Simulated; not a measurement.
# Angle-resolved view of monolayer LuBrO

How far below the vacuum do the levels of monolayer LuBrO lie, and where along the normal do they sit?

Main program and level: unnamed code; DFT, r2SCAN, plane-wave PAW, default files, scalar-relativistic, in the first sound run; inputs show where later runs differ.

### 1. Starting point

The structure is tetragonal, space group P4/nmm (No. 129). The conventional cell has a = 3.765 Å, b = 3.765 Å, c = 8.354 Å, α = 90.00°, β = 90.00°, γ = 90.00°. Lu has 4 O at 2.18 Å and 5 Br at 3.12 to 3.85 Å and 8 Lu at 3.47 to 3.76 Å nearest. Nearest to Br lie 5 Lu at 3.12 to 3.85 Å. Nearest to O lie 4 Lu at 2.18 Å. Farther neighbours and most contacts between anions are not listed.

### 2. The crystal that the slab is cut from

The crystal itself, as given and without relaxation, is the reference for what the surface changes.

input.yaml reads:

```yaml
crystal:
  lattice:
    - [3.7646, 0.0, 0.0]
    - [0.0, 3.7646, 0.0]
    - [0.0, 0.0, 8.354]
  atoms:
    - { symbol: Lu, position: [0.5, 0.0, 0.63276] }
    - { symbol: Lu, position: [0.0, 0.5, 0.36724] }
    - { symbol: Br, position: [0.0, 0.5, 0.8282] }
    - { symbol: Br, position: [0.5, 0.0, 0.1718] }
    - { symbol: O, position: [0.5, 0.5, 0.5] }
    - { symbol: O, position: [0.0, 0.0, 0.5] }
kpoints:
  mp_grid: { grid: [8, 8, 4] }
scf:
  occupations: { method: fermi_dirac, width: 0.02 }
  n_extra_bands: 12
hamiltonian:
  xc: r2scan
  pseudopotentials: { kind: paw }
output:
  forces: true
  stress: true
  efg: { contact_densities: true }
  dos:
    projected: true
    de: 0.05
    e_range: [-30, 12]
    nscf_kmesh: { grid: [10, 10, 6] }
```

Run with:

```
$ dft run input.yaml --threads 4 --pin off --max-ram 12288MiB --backend cpu --events-out ev --progress --plain --runs-dir out
```

Numbers of over 12 decimals in the logs are rounded to 6 here.

Log:

```text
Lu: projections on atomic orbitals take those of the free atom [Kr 4d10] 4f14 5s2 5p6 5d1 6s2, of charge +0.00 (hamiltonian.pseudopotentials.projection_atoms); the dataset's partial waves leave at most 5.1e-5 of an orbital's norm unspanned inside its sphere
scf.n_extra_bands = 12 over 38 filled bands (N_el = 76.0): the run solves 50 bands
Lu: output.efg is read without spin–orbit coupling, which moves field gradients at and beside such atoms by some per cent and up to a factor of two; PAW files take it under magnetization.noncollinear and magnetization.spin_orbit
Engine: dft, x86_64-unknown-linux-gnu
Pseudopotentials: kind: paw
Pseudopotential: Lu, paw, valence charge 25, recommended cutoff 500 eV (meta_gga), Lu.paw
Pseudopotential: Br, paw, valence charge 7, recommended cutoff 500 eV (meta_gga), Br.paw
Pseudopotential: O, paw, valence charge 6, recommended cutoff 500 eV (meta_gga), O.paw
Functional definition: r2SCAN
  parameter k0 = 0.174
  parameter k1 = 0.065
  parameter a1 = 4.9479
  exchange = r2scan_x(k0 = k0, k1 = k1, a1 = a1)
  correlation = r2scan_c
Crystal: 6 atoms, lattice volume = 118.395 Å³
Basis set: ecut = 500 eV, 3015 PW (Γ), exchange–correlation on 120×120×256 points (64 copies of the dense FFT grid, shifted against one another)
Bands: 50, of which v1, the nominal top of the filled ones, is band 38 counted from 1 (37 counted from 0)
Symmetry: 16 space group operations
Space group: P4/nmm (ITA 129), of the structure as read, at distance tolerance 4.9e-5 Å
k-points: 45 of 256
Non-local potential: Lu, projectors of the file, l = 0: 3, l = 1: 2, l = 2: 2, l = 3: 3
Non-local potential: Br, projectors of the file, l = 0: 2, l = 1: 2, l = 2: 2
Non-local potential: O, projectors of the file, l = 0: 2, l = 1: 2, l = 2: 1
PAW form: soft (Blöchl's): semilocal exchange-correlation on the pseudo side does not see the compensation charge
PAW frozen core: Lu, regenerated for the run's functional (the file was generated under x = pbe(κ = 0.804, μ = 0.219515), c = pbe(β = 0.066725))
PAW frozen core: Br, regenerated for the run's functional (the file was generated under x = pbe(κ = 0.804, μ = 0.219515), c = pbe(β = 0.066725))
PAW frozen core: O, regenerated for the run's functional (the file was generated under x = pbe(κ = 0.804, μ = 0.219515), c = pbe(β = 0.066725))
PAW one-centre angular grid: Lu, 974 points (default); XC on 160 Gauss nodes
PAW one-centre angular grid: Br, 302 points (default); XC on 160 Gauss nodes
PAW one-centre angular grid: O, 302 points (default); XC on 160 Gauss nodes
Initial density: superposition of atomic densities (neutral atoms: chi_scale 0, normalization atom), corrected by the library's trained network
Initial wavefunctions: pseudopotential atomic-orbital guess
Functional: x = r2scan, c = r2scan; τ floored in thin density (d = 2e-4 eV/Å³)
SCF iter   1: F=—  HF=-36223.884846 eV  |F-HF|=—  |Δ(HF+E_count)|=         —  Δρ=8.01e-3  dr2=5.80e-2  dr2_τ=1.86e-1  ethr=1.77e-3  ⟨swp⟩=5.2  Hψ=9333  notcnv=0  defer=5
preconditioner: auto → Resta (q_TF=auto, 2.534 Å⁻¹)  ε∞=4.5  [insulator: Δε(μ)=4.849 eV  Ē_g=15.505 eV  σ=0.020 eV  W_gap=1.00  n_scr=38 (ndim 8)  ℏωp=29.0 eV  f_vac=0.095  D(μ)=0.00/eV (n_scr^D=0)  ε∞_Penn≈4.5]
SCF iter   2: F=—  HF=-36223.972338 eV  |F-HF|=—  |Δ(HF+E_count)|=   8.75e-2  Δρ=5.58e-3  dr2=2.61e-2  dr2_τ=6.07e-3  ethr=7.63e-5  ⟨swp⟩=3.2  Hψ=4921  notcnv=0  defer=253
SCF iter   3: F=—  HF=-36223.954540 eV  |F-HF|=—  |Δ(HF+E_count)|=   1.78e-2  Δρ=3.17e-3  dr2=7.84e-3  dr2_τ=6.83e-4  ethr=3.43e-5  ⟨swp⟩=3.0  Hψ=4243  notcnv=0  defer=253
SCF iter   4: F=—  HF=-36223.954605 eV  |F-HF|=—  |Δ(HF+E_count)|=   6.46e-5  Δρ=6.11e-4  dr2=3.29e-4  dr2_τ=4.44e-5  ethr=1.03e-5  ⟨swp⟩=3.0  Hψ=4605  notcnv=0  defer=256
SCF iter   5: F=—  HF=-36223.954655 eV  |F-HF|=—  |Δ(HF+E_count)|=   5.04e-5  Δρ=1.42e-4  dr2=2.71e-5  dr2_τ=1.31e-6  ethr=4.33e-7  ⟨swp⟩=2.6  Hψ=3271  notcnv=0  defer=256
SCF iter   6: F=—  HF=-36223.954661 eV  |F-HF|=—  |Δ(HF+E_count)|=   5.48e-6  Δρ=7.87e-5  dr2=7.74e-6  dr2_τ=6.77e-7  ethr=3.57e-8  ⟨swp⟩=2.0  Hψ=3498  notcnv=0  defer=256
SCF iter   7: F=—  HF=-36223.954660 eV  |F-HF|=—  |Δ(HF+E_count)|=   1.07e-6  Δρ=2.12e-5  dr2=4.10e-7  dr2_τ=6.36e-8  ethr=1.02e-8  ⟨swp⟩=2.0  Hψ=3344  notcnv=0  defer=256
SCF iter   8: F=-36223.954660 eV  HF=-36223.954660 eV  |F-HF|=5.79e-9  |Δ(HF+E_count)|=   3.13e-8  Δρ=3.67e-6  dr2=1.91e-8  dr2_τ=1.42e-9  ethr=1.32e-10  ⟨swp⟩=11.4  Hψ=11701  notcnv=0
SCF 1 converged in 8 iterations: F = -36223.954660 eV  dr2 = 1.91e-8
  greatest PAW one-centre occupation: 0.996 electrons in one spin orbital (limit 2), on the Lu atom at site 1 (counted from 0), in its partial waves of l = 3
NSCF: frozen V_eff on 84 k-points
SCF converged after 8 iterations
Free energy (F): -36223.954660 eV
Harris-Foulkes:  -36223.954660 eV  (|F-HF|=5.79e-9)
Internal energy: -36223.954660 eV  (E = F + TS)
E sigma→0 (E₀):  -36223.954660 eV
Fermi energy:    10.184160 eV
--- Per-component energies (eV) ---
  E_band       = -171.331728
  E_kinetic    = 1463.822921
  E_local      = -21460.788165  (includes V_loc(G=0)·N_el)
  E_nonlocal   = 1376.164144
  E_hartree    = 9395.723620
  E_xc         = -1082.050602
  E_vxc        = -1030.536185  (∫ρ·V_xc dr)
  E_paw        = -19627.429772  (= ΣΔE_a)
  E_vpaw       = 631.830244  (= ΣTr[D̂ρ^β])
  E_aug_tail   = 0.002019  (compensation charges beyond the density's cutoff)
  E_vtau       = 56.723112  (kinetic-family band-sum trace: ∫τ·v_τ [+ j·A + Jᵃ·Aᵃ] dr)
  E_ewald      = -6290.373600
  E_core_change = 0.974777  (= ΣΔE_core)
  E_smearing   = -0.000000  (= −TS)
  E_closure    = 0.000000  (closes the sum)
  Σ components = -36223.954660   (vs F -36223.954660, Δ=0.00e0)
--- Forces (eV/Å), atoms counted from 1 ---
  atom   1  Lu     0.00000000     0.00000000    -0.17361581
  atom   2  Lu    -0.00000000     0.00000000     0.17361581
  atom   3  Br     0.00000000     0.00000000    -0.00582242
  atom   4  Br    -0.00000000     0.00000000     0.00582242
  atom   5  O     -0.00000000     0.00000000     0.00000000
  atom   6  O      0.00000000     0.00000000    -0.00000000
  max |Σ_I F_I| component: 2.71e-20 eV/Å
--- Stress (GPa, compression-positive) ---
       -0.417609       0.000000      -0.000000
        0.000000      -0.417609       0.000000
       -0.000000       0.000000       0.212559
  P = ⅓ Tr σ = -0.2076 GPa (-2.076 kbar)
--- PAW observables at the nuclei: V_zz in 10²¹ V/m², potentials from the cell's mean, atoms counted from 1 ---
  atom   1  Lu V_zz =   +19.528130   η = 0.0000   by run symmetry: allowed
            electrostatic potential = -13867.385624 V   contact ρ = 6961520.451173 e/Å³
  atom   2  Lu V_zz =   +19.528130   η = 0.0000   by run symmetry: allowed
            electrostatic potential = -13867.385624 V   contact ρ = 6961520.451173 e/Å³
  atom   3  Br V_zz =    -8.579439   η = 0.0000   by run symmetry: allowed
            electrostatic potential = -4911.432159 V   contact ρ = 292997.615179 e/Å³
  atom   4  Br V_zz =    -8.579439   η = 0.0000   by run symmetry: allowed
            electrostatic potential = -4911.432159 V   contact ρ = 292997.615179 e/Å³
  atom   5  O  V_zz =    +1.024446   η = 0.0000   by run symmetry: allowed
            electrostatic potential = -625.945994 V   contact ρ = 2150.981298 e/Å³
  atom   6  O  V_zz =    +1.024446   η = 0.0000   by run symmetry: allowed
            electrostatic potential = -625.945994 V   contact ρ = 2150.981298 e/Å³
--- Band table (eV; the first three rows and the last of 45) ---
  k-point 0: bands = [... 34 lower, 6.9127, 7.6935, 7.6935, 7.8027, 12.5640, 12.7740, 13.8435, 14.0548, ... 8 higher]
  k-point 1: bands = [... 34 lower, 7.0859, 7.4804, 7.6318, 7.6318, 12.6512, 12.9862, 13.9109, 14.0564, ... 8 higher]
  k-point 2: bands = [... 34 lower, 7.2269, 7.2269, 7.5411, 7.5411, 12.8215, 13.0928, 13.9892, 14.0580, ... 8 higher]
  k-point 44: bands = [... 34 lower, 6.9825, 6.9825, 7.1965, 7.1965, 13.1952, 13.1952, 14.6653, 14.6653, ... 8 higher]
```

The job ended after 14 s (4 threads of Intel Xeon Platinum 8375C at 2.90GHz (Ice Lake), shared host; peak memory 1 GiB).

Reading the cycles: dr2 is the Hartree energy of the density residual (eV), the measure of convergence; HF is the Harris–Foulkes estimate of the energy, which meets the free energy F at convergence.

This step gave:

```yaml
free_energy: -36223.9547 eV
fermi_energy: 10.18 eV
symmetry_operations: 16
pressure: -0.2076 GPa
gap_on_the_k_mesh: 4.761 eV
zero_of_energy: valence-band maximum
share_of_occupied_states_in_no_projected_shell: 0.002 of the occupied states in the window
```

The DOS has structure finer than the step of the table below, so its rows give means over 1 eV, whole bins alone (the curve runs from -27.3 to 8.86 eV). Peaks (eV: height): total -25.8: 26.7, -25.3: 42.2, -13.6: 15.5, -2.3: 120; Lu 4f -2.3: 117; Br 4p -2.6: 4.57, -1.9: 3.44, -1.2: 5.39, -0.6: 8.76; O 2p -3.5: 4.82, -3.1: 5.52, -1.2: 3.56, -0.6: 5.33; Lu 5d 6.6: 4.12, 7.0: 5.98, 7.4: 5.43, 8.2: 7.23.

* holds the states left over by the projection beside any projected weight of its own. Table of DOS by E, zero at the valence-band maximum; means over each step; 7 of 10 lines; values in states/eV/cell:

| E (eV) | total | Lu 4f | Br 4p | O 2p | Lu 5d | Lu 6s | Lu 6p* |
| --- | --- | --- | --- | --- | --- | --- | --- |
| -26 | 4.94 | 2.8e-4 | 0.00983 | 0.0499 | 0.0574 | 0.0237 | 0 |
| -25 | 7.06 | 1.3e-4 | 0.00755 | 0.0884 | 0.0222 | 0.0102 | 0 |
| -24 | 0 | 0 | 0 | 0 | 0 | 0 | 0 |
| -23 | 0 | 0 | 0 | 0 | 0 | 0 | 0 |
| -22 | 0 | 0 | 0 | 0 | 0 | 0 | 0 |
| -21 | 0 | 0 | 0 | 0 | 0 | 0 | 0 |
| -20 | 0 | 0 | 0 | 0 | 0 | 0 | 0 |
| -19 | 0 | 0 | 0 | 0 | 0 | 0 | 0 |
| -18 | 0.243 | 5.2e-4 | 2.3e-4 | 1.7e-4 | 0.00884 | 0.0462 | 0.0165 |
| -17 | 3.76 | 0.0130 | 0.00185 | 0.00291 | 0.466 | 0.146 | 0.232 |
| -16 | 0 | 0 | 0 | 0 | 0 | 0 | 0 |
| -15 | 0 | 0 | 0 | 0 | 0 | 0 | 0 |
| -14 | 3.71 | 0.00124 | 0.00863 | 0.00347 | 0.286 | 0.117 | 0.00892 |
| -13 | 0.289 | 1.5e-4 | 3.6e-4 | 8.6e-5 | 0.0262 | 9.1e-4 | 3.4e-4 |
| -12 | 0 | 0 | 0 | 0 | 0 | 0 | 0 |
| -11 | 0 | 0 | 0 | 0 | 0 | 0 | 0 |
| -10 | 0 | 0 | 0 | 0 | 0 | 0 | 0 |
| -9 | 0 | 0 | 0 | 0 | 0 | 0 | 0 |
| -8 | 0 | 0 | 0 | 0 | 0 | 0 | 0 |
| -7 | 0 | 0 | 0 | 0 | 0 | 0 | 0 |
| -6 | 0 | 0 | 0 | 0 | 0 | 0 | 0 |
| -5 | 0 | 0 | 0 | 0 | 0 | 0 | 0 |
| -4 | 3.61 | 0.291 | 0.450 | 2.01 | 0.587 | 0.175 | 0.0490 |
| -3 | 11.9 | 6.15 | 1.67 | 3.07 | 0.794 | 0.102 | 0.0889 |
| -2 | 24.9 | 20.4 | 2.72 | 1.06 | 0.549 | 0.101 | 0.0485 |
| -1 | 9.37 | 1.05 | 4.84 | 2.80 | 0.505 | 0.0552 | 0.0817 |
| 0 | 2.22 | 0.121 | 1.14 | 0.880 | 0.0494 | 0.00239 | 0.0248 |
| 1 | 0 | 0 | 0 | 0 | 0 | 0 | 0 |
| 2 | 0 | 0 | 0 | 0 | 0 | 0 | 0 |
| 3 | 0 | 0 | 0 | 0 | 0 | 0 | 0 |
| 4 | 0 | 0 | 0 | 0 | 0 | 0 | 0 |
| 5 | 0.839 | 1.7e-4 | 0.00804 | 0.0301 | 0.501 | 0.176 | 0.0989 |
| 6 | 3.73 | 0.00178 | 0.0703 | 0.150 | 2.73 | 0.358 | 0.301 |
| 7 | 5.94 | 0.00253 | 0.375 | 0.197 | 4.06 | 0.437 | 0.600 |
| 8 | 6.45 | 0.00349 | 0.391 | 0.452 | 3.92 | 0.439 | 0.960 |

This run's widths, added to any smearing of the DOS itself: Gaussian 0.3 eV, Lorentzian 0.05 eV plus 0.08 an eV of depth. Intensity against binding energy, zero at the valence-band maximum; values in % of the maximum within 13 eV:

| binding energy (eV) | 21.2 eV | 150 eV | 1486.7 eV | 5950 eV | 9251.7 eV |
| --- | --- | --- | --- | --- | --- |
| -1 | 1.03 | 0.308 | 0.309 | 0.453 | 0.610 |
| 0 | 12.3 | 1.05 | 1.02 | 2.13 | 3.10 |
| 1 | 73.4 | 6.15 | 6.19 | 12.9 | 18.5 |
| 2 | 50.6 | 34.8 | 35.0 | 38.3 | 41.2 |
| 3 | 54.0 | 17.9 | 17.2 | 19.6 | 21.7 |
| 4 | 29.7 | 3.02 | 2.50 | 4.20 | 5.81 |
| 5 | 2.86 | 0.609 | 0.573 | 0.854 | 1.17 |
| 6 | 0.935 | 0.287 | 0.284 | 0.488 | 0.741 |
| 7 | 0.491 | 0.175 | 0.180 | 0.390 | 0.662 |
| 8 | 0.308 | 0.122 | 0.132 | 0.373 | 0.692 |
| 9 | 0.212 | 0.0942 | 0.109 | 0.407 | 0.804 |
| 10 | 0.156 | 0.0809 | 0.102 | 0.502 | 1.04 |
| 11 | 0.120 | 0.0799 | 0.115 | 0.728 | 1.56 |
| 12 | - | 0.102 | 0.178 | 1.40 | 3.06 |
| 13 | - | 0.240 | 0.527 | 4.83 | 10.7 |
| 14 | - | 0.383 | 0.864 | 8.10 | 18.0 |
| 15 | - | 0.194 | 0.290 | 2.32 | 5.02 |
| 16 | - | 0.343 | 0.311 | 1.75 | 3.49 |
| 17 | - | 0.873 | 0.649 | 2.82 | 5.12 |
| 18 | - | 0.399 | 0.333 | 1.77 | 3.45 |
| 19 | - | 0.151 | 0.181 | 1.36 | 2.88 |
| 20 | - | 0.0935 | 0.165 | 1.55 | 3.40 |
| 21 | - | 0.0815 | 0.200 | 2.10 | 4.67 |
| 22 | - | 0.0935 | 0.289 | 3.24 | 7.26 |
| 23 | - | 0.139 | 0.502 | 5.81 | 13.1 |
| 24 | - | 0.277 | 1.08 | 12.8 | 28.8 |
| 25 | - | 0.636 | 2.57 | 30.5 | 68.8 |
| 26 | - | 0.644 | 2.58 | 30.6 | 68.9 |
| 27 | - | 0.281 | 1.10 | 13.0 | 29.3 |

Recipe: projected DOS times atomic cross section and asymmetry factor (unpolarised light, 45° from the beam), occupied states only, Fermi edge at 20 K, a Lorentzian width of 0.05 eV growing by 0.08 eV per eV of binding energy, and a resolution of 0.3 eV. Curves are cut 10 eV under the photon energy, above any shell that the free atom's threshold puts out of reach, or at the lower edge of the window: 11.2 eV at 21.2 eV, 27.4 eV at 150 eV, 27.4 eV at 1486.7 eV, 27.4 eV at 5950 eV and 27.4 eV at 9251.7 eV. Matrix elements of the solid and inelastic losses aren't modelled, nor non-dipole terms, which matter above 3 keV.

Share of each shell in the spectrum's area (%), by photon energy:

| shell | 21.2 eV | 150 eV | 1486.7 eV | 5950 eV | 9251.7 eV |
| --- | --- | --- | --- | --- | --- |
| Lu 5p | 0.0 | 2.2 | 8.9 | 45.7 | 59.2 |
| Lu 5d | 12.8 | 0.1 | 1.1 | 2.4 | 2.1 |
| Lu 4f | 3.8 | 88.1 | 82.5 | 33.5 | 18.4 |
| Br 4s | 0.0 | 0.8 | 1.8 | 7.8 | 10.1 |
| Br 4p | 43.9 | 1.5 | 4.1 | 8.4 | 8.0 |
| O 2s | 0.0 | 2.2 | 1.2 | 1.7 | 1.5 |
| O 2p | 39.5 | 5.0 | 0.3 | 0.1 | 0.1 |

Cross sections used, in Mb an electron:

| shell | 21.2 eV | 150 eV | 1486.7 eV | 5950 eV | 9251.7 eV |
| --- | --- | --- | --- | --- | --- |
| Lu 5p | - | 0.035 | 0.0022 | 1.6e-4 | 5.8e-5 |
| Lu 5d | 3.4 | 0.0051 | 7.5e-4 | 2.3e-5 | 5.7e-6 |
| Lu 4f | 0.092 | 0.52 | 0.0063 | 3.5e-5 | 5.4e-6 |
| Br 4s | - | 0.046 | 0.0013 | 7.8e-5 | 2.9e-5 |
| Br 4p | 3.2 | 0.026 | 8.7e-4 | 2.4e-5 | 6.5e-6 |
| O 2s | - | 0.15 | 9.4e-4 | 1.8e-5 | 4.8e-6 |
| O 2p | 2.7 | 0.098 | 6.3e-5 | 3.1e-7 | 5.3e-8 |

(Continued in part 2 of 4.)

[Logs are printed without paths, hosts, clocks, repeated set-up lines and the standing remarks that a program may print on its own settings, such as how far it seeks lower states.]

[Hosts, paths, dates, database ids (printed as entryN), source tags and the programs' standing remarks are cut or masked in the printed files.]

[Maps of the electrostatic potential energy from the program leave out the sawtooth potential of an applied field or a dipole correction, so their vacuum need not be flat; work functions include it.]
